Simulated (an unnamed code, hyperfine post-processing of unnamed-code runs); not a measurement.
**LiVPO4F: paramagnetic NMR shifts**

Aim: the shifts that the unpaired electrons of V give to the NMR lines of 7Li, 31P and 19F in LiVPO4F at 340 K.

What was measured: 7Li shift 111 ppm at 330 K, in “Multinuclear NMR Studies of Ion Mobility Pathways in Cathode Materials for Lithium Ion Batteries” (Davis, Ph.D. Thesis, McMaster University, 2011).

Method: DFT, PBEsol+U, plane-wave PAW, default files (PAW set soft_2), collinear spin, scalar-relativistic, in the unnamed code.

Most raw output is cut from this account.

## Step 1: The structure

The cell holds 16 atoms: 2 V, 2 P, 2 F, 8 O and 2 Li. Cell: a = 5.238 Å, b = 5.391 Å, c = 7.427 Å, α = 106.9°, β = 108.7°, γ = 97.8°.

The cell is a computed entry of the Materials Project. The atoms were relaxed beforehand at this level of theory at fixed cell, with all moments parallel.

## Step 2: Saturated spin state

With all V moments parallel, the spin density at each nucleus is that of the fully magnetised paramagnet. A Hubbard U holds the open shell closer to the ion than the plain functional does, which changes how much spin reaches the ligands.

File input.yaml:

```yaml
crystal:
  lattice:
    - [5.2377348275, 0.0, 0.0]
    - [-0.7322714658, 5.3414430468, 0.0]
    - [-2.3864864848, -2.5055003308, 6.5718911137]
  atoms:
    - { symbol: V, position: [0.0, 0.0, 0.5], spin: 2.0 }
    - { symbol: V, position: [0.0, 0.0, 0.0], spin: 2.0 }
    - { symbol: P, position: [0.6768476624, 0.3558326586, 0.2359162574] }
    - { symbol: P, position: [0.3231523376, 0.6441673414, 0.7640837426] }
    - { symbol: F, position: [0.8757805424, 0.0743185564, 0.7390774541] }
    - { symbol: F, position: [0.1242194576, 0.9256814436, 0.2609225459] }
    - { symbol: O, position: [0.8609780094, 0.3252834967, 0.1046934819] }
    - { symbol: O, position: [0.1390219906, 0.6747165033, 0.8953065181] }
    - { symbol: O, position: [0.2492466945, 0.792063869, 0.6144116715] }
    - { symbol: O, position: [0.7507533055, 0.207936131, 0.3855883285] }
    - { symbol: O, position: [0.6356766287, 0.7490213756, 0.9090382391] }
    - { symbol: O, position: [0.3643233713, 0.2509786244, 0.0909617609] }
    - { symbol: O, position: [0.7006233304, 0.6565078396, 0.343309669] }
    - { symbol: O, position: [0.2993766696, 0.3434921604, 0.656690331] }
    - { symbol: Li, position: [0.7225726578, 0.3768195002, 0.8161199301] }
    - { symbol: Li, position: [0.2774273422, 0.6231804998, 0.1838800699] }
magnetization:
  spin_polarized: true
kpoints:
  mp_grid: { grid: [5, 5, 4] }
scf:
  lower_state_search: "off"
  occupations: { method: fermi_dirac, width: 0.02 }
hamiltonian:
  xc: pbesol
  hubbard: [{ species: V, l: d, u_eff: 3.25 }]
output:
  efg:
    contact_densities: true
    quadrupole_moments_barn: { V: -0.052, O: -0.02558, Li: -0.0401 }
  forces: false
  write_density: true
  write_potential: true
  elf: true
  volumetric_format: npy
```

The run is started by

```console
> dft run input.yaml --threads 4 --pin off --max-ram 8192MiB --backend cpu --events-out ev --progress --plain --runs-dir out
```

Elapsed: 66 s, on 4 threads of Arm Neoverse V2, shared host; peak memory 1.4 GiB; 4.2 min of CPU time.

The cell holds 4.00 μB on 2 V, so S = 1.00. The contact field is B = (2μ₀/3) μB ρ_s, 7.769 T for 1 e/Å³, and A_iso = γB/(2πS) sums over all ions. The valence part leaves out the polarisation of the shells that the files keep in the core (H has none; for Li and Na most or all inner electrons count as valence):

```
site  atom  atoms in cell                                                         links to V  field (T)  valence part (T)  A_iso (MHz)
  Li    15              2  4 V through links of 93 to 101° (3), 102° (1) and 121 to 126° (2)     0.0676            0.0667         1.12
   P     3              2        4 V through links of 127° (1), 138 to 147° (2) and 149° (1)       1.96              1.92         33.8
   F     5              2                                    bonded to 2 V at 2.01 to 2.03 Å     -0.658            -0.523        -26.4
O(1)     7              2                                            bonded to 1 V at 2.03 Å     -0.385            -0.459         2.22
O(2)     9              2                                            bonded to 1 V at 1.98 Å     -0.905            -0.968         5.23
O(3)    11              2                                            bonded to 1 V at 1.97 Å     -0.883             -1.03         5.10
O(4)    13              2                                            bonded to 1 V at 2.01 Å     -0.803            -0.974         4.64
```

Spin density in the ac plane at fractional y = 0.343, with atoms of P and O and Li within 0.2 Å of it.

Ten even steps from '_' (-3.47 × 1e-2 e/Å³) to '@' (1.68 × 1e-2 e/Å³), each cell a mean:
```
####************************
****************************
****************************
****************************
**********++****************
##****++--==****************
##**++__==@@##************##
##**++::**%%##************##
****************************
******************####******
****************######******
****************************
**********************####**
**************####**##%%##**
**************####**##%%####
**********++++++****####@@**
**********##++++**********==
**####**%%@@##******##@@@@**
######**######******##%%##**
```
Columns run along a (5.2 Å), rows up along c (7.4 Å). Atoms in or near the plane, at fractional coordinates: P at (0.68, 0.24), O at (0.86, 0.10), O at (0.30, 0.66), Li at (0.72, 0.82).

## Step 3: Reversing single moments

Above the ordering point the moments are not free: their couplings set the Weiss constant, which scales every shift. Reversing one ion measures these couplings, and shows at once how much of each shift that ion sends.

input.yaml, as its differences from that of step 2:

```diff
@@ -6,4 +6,4 @@
   atoms:
-    - { symbol: V, position: [0.0, 0.0, 0.5], spin: 2.0 }
-    - { symbol: V, position: [0.0, 0.0, 0.0], spin: 2.0 }
+    - { symbol: V, position: [0.0, 0.0, 0.5], spin: -1.6 }
+    - { symbol: V, position: [0.0, 0.0, 0.0], spin: 1.5 }
     - { symbol: P, position: [0.6768476624, 0.3558326586, 0.2359162574] }
@@ -37,5 +37 @@
   forces: false
-  write_density: true
-  write_potential: true
-  elf: true
-  volumetric_format: npy
```

Elapsed: 51 s, on 4 threads; peak memory 1.5 GiB; 3.3 min of CPU time.

The parallel state has -13754.0116 eV at zero smearing. Each flip reverses one ion with all its periodic images. It gives an energy and, by half the change of the contact field, the share of that set of ions in each shift at 340 K (ppm; atoms of one site can get unlike shares):

| atom reversed | energy (eV) | change (meV) | Li | P | F | O(1) | O(2) | O(3) | O(4) |
| --- | --- | --- | --- | --- | --- | --- | --- | --- | --- |
| V1 | -13754.0058 | 5.8 | 51 | 2140 | -1040 | 493 | -2690 | -104 | -2010 |
| V2 | -13754.0058 | 5.8 | 127 | 3020 | -698 | -1510 | 306 | -2220 | -105 |

In mean-field theory Θ = ΔE (S + 1) / (6 S k_B), as a plain mean over the flips, not weighted by how often each ion occurs: Θ = 22 K. Couplings between an ion and its own images are missing, but in this cell they lie beyond the nearest magnetic neighbours. Θ = 0 is used for the shifts.

## Step 4: Other levels of theory

Spin transfer to the ligands hangs on how far the functional delocalises the open shell, so other levels show how much the fields depend on it.

Contact fields (T) with all moments parallel; times on 4 threads of Arm Neoverse V2, shared host. Each level takes the cutoff that its files ask for.

```
              level  moment (μB)     time      Li     P       F    O(1)    O(2)    O(3)
PBEsol +U V 3.25 eV         4.00     66 s  0.0676  1.96  -0.658  -0.385  -0.905  -0.883
   r2SCAN +U V 1 eV         4.00   12 min  0.0581  2.20   0.438  0.0526  -0.373  -0.376
             r2SCAN         4.00  2.3 min  0.0623  2.46   0.493   0.144  -0.287  -0.294
```

## Step 5: Shifts at temperature

The shift is δ = B · g μB (S + 1) / (3 k_B (T − Θ)) with g = 2; at 340 K and Θ = 0 K one tesla gives 2634 ppm. The anisotropy is a sum over point dipoles on the V ions, scaled alike; on atoms bound to V, spin in their own p shell adds an anisotropy that this leaves out.

| site | nucleus | δ_iso (ppm) | with the calculated Θ | reduced anisotropy (ppm) | asymmetry |
| --- | --- | --- | --- | --- | --- |
| Li | 7Li | 178 | 191 | 266 | 0.57 |
| P | 31P | 5160 | 5530 | -191 | 0.55 |
| F | 19F | -1730 | -1860 | 1720 | 0.34 |
| O(1) | 17O | -1010 | -1090 | 1130 | 0.12 |
| O(2) | 17O | -2380 | -2550 | 1140 | 0.09 |
| O(3) | 17O | -2330 | -2490 | 1220 | 0.03 |
| O(4) | 17O | -2110 | -2260 | 1170 | 0.01 |

The reduced anisotropy is δ_zz − δ_iso, with zz the principal value farthest from δ_iso. The Weiss constant adds its own doubt: exchange couplings from semilocal functionals with a U can miss even their sign, and a Θ lower by 100 K would lower every shift by 23 %.

19F MAS at 7.05 T (282.5 MHz), 60 kHz, 340 K; contact and dipolar shift alone, no orbital or quadrupolar part; lines under 1.5 % of the strongest are left out. Lines of the NMR spectrum (strongest = 100):

```csv
position (ppm),label,intensity
-3220.8,F -7,2.4
-3008.5,F -6,9.1
-2796.1,F -5,27
-2583.8,F -4,63
-2371.4,F -3,100
-2159.1,F -2,80
-1946.7,F -1,65
-1734.4,F centre,35
-1522.0,F +1,42
-1309.7,F +2,42
-1097.3,F +3,28
-884.9,F +4,31
-672.6,F +5,39
-460.2,F +6,33
-247.9,F +7,20
-35.5,F +8,9.4
176.8,F +9,3.6
```

17O MAS at 7.05 T (40.7 MHz), 60 kHz, 340 K; contact and dipolar shift alone, no orbital or quadrupolar part; lines under 1.5 % of the strongest are left out. Lines of the NMR spectrum (strongest = 100):

```
position (ppm)        label  intensity
       -3858.7      O(2) -1        4.6
       -3800.3      O(3) -1        5.2
       -3588.5      O(4) -1        4.8
       -2487.9      O(1) -1        4.5
       -2384.8  O(2) centre        100
       -2326.4  O(3) centre         99
       -2114.6  O(4) centre         99
       -1014.0  O(1) centre        100
        -910.9      O(2) +1        3.7
        -852.5      O(3) +1        4.1
        -640.7      O(4) +1        3.8
         459.9      O(1) +1        3.6
```

## Step 6: Calculated and measured

| quantity | T (K) | measured | calculated |
| --- | --- | --- | --- |
| 7Li shift (ppm) | 330 | 111 | 183 |

Shifts are scaled to the temperature of each measurement with the Curie law, as no Θ is at hand. Measured shifts also hold the orbital part, which is left out here.

## Step 7: Results

```yaml
spin_of_v: 1.00
weiss_constant_mean_field_rough_not_used: 22 K
7li_contact_shift_at_340_k_theta_0_k: 178 ppm
31p_contact_shift_at_340_k_theta_0_k: 5160 ppm
19f_contact_shift_at_340_k_theta_0_k: -1730 ppm
17o_contact_shift_at_340_k_theta_0_k: -1010, -2380, -2330, -2110 ppm
```

**Reading.** At 340 K the V moments shift 7Li on Li by 178 ppm, 31P on P by 5160 ppm, 19F on F by -1730 ppm, 17O on O(1) by -1010 ppm, 17O on O(2) by -2380 ppm and 17O on O(3) by -2330 ppm, scaled with a pure Curie law. No measured Weiss constant is at hand, and the one from single flips is too rough to scale with, so the shifts are given for a pure Curie law; each 30 K of Θ would move them by about 9 %. The calculated Θ of 22 K would multiply them by 1.07. Over the levels shown that keep the moment, the field at Li runs from 0.0581 T (r2SCAN +U V 1 eV) to 0.0676 T (PBEsol +U V 3.25 eV); among the sites in the table it changes sign at F and O(1). On F and O(1) the levels differ even in sign, so neither size nor sign of that shift is settled. 2 further runs of this session (trial settings, or flips that did not finish) are not shown. All this holds only well above the ordering temperature and the strongest exchange, neither of which is computed. The orbital (chemical) shift and the pseudocontact shift from g anisotropy are not included. The moment is taken as spin only; V in this state can carry an orbital part, which tends to lower the real effective moment. For anions bound to the magnetic ion the point-dipole anisotropy lacks the spin in their own p orbitals, and their lines are broad and relax fast. The dipole sum is for a spherical crystallite; bulk susceptibility, which broadens real lines, and quadrupolar couplings are left out.

[Logs are printed without paths, hosts, clocks, repeated set-up lines and the standing remarks that a program may print on its own settings, such as how far it seeks lower states.]

[Hosts, paths, dates, database ids (printed as entryN), source tags and the programs' standing remarks are cut or masked in the printed files.]
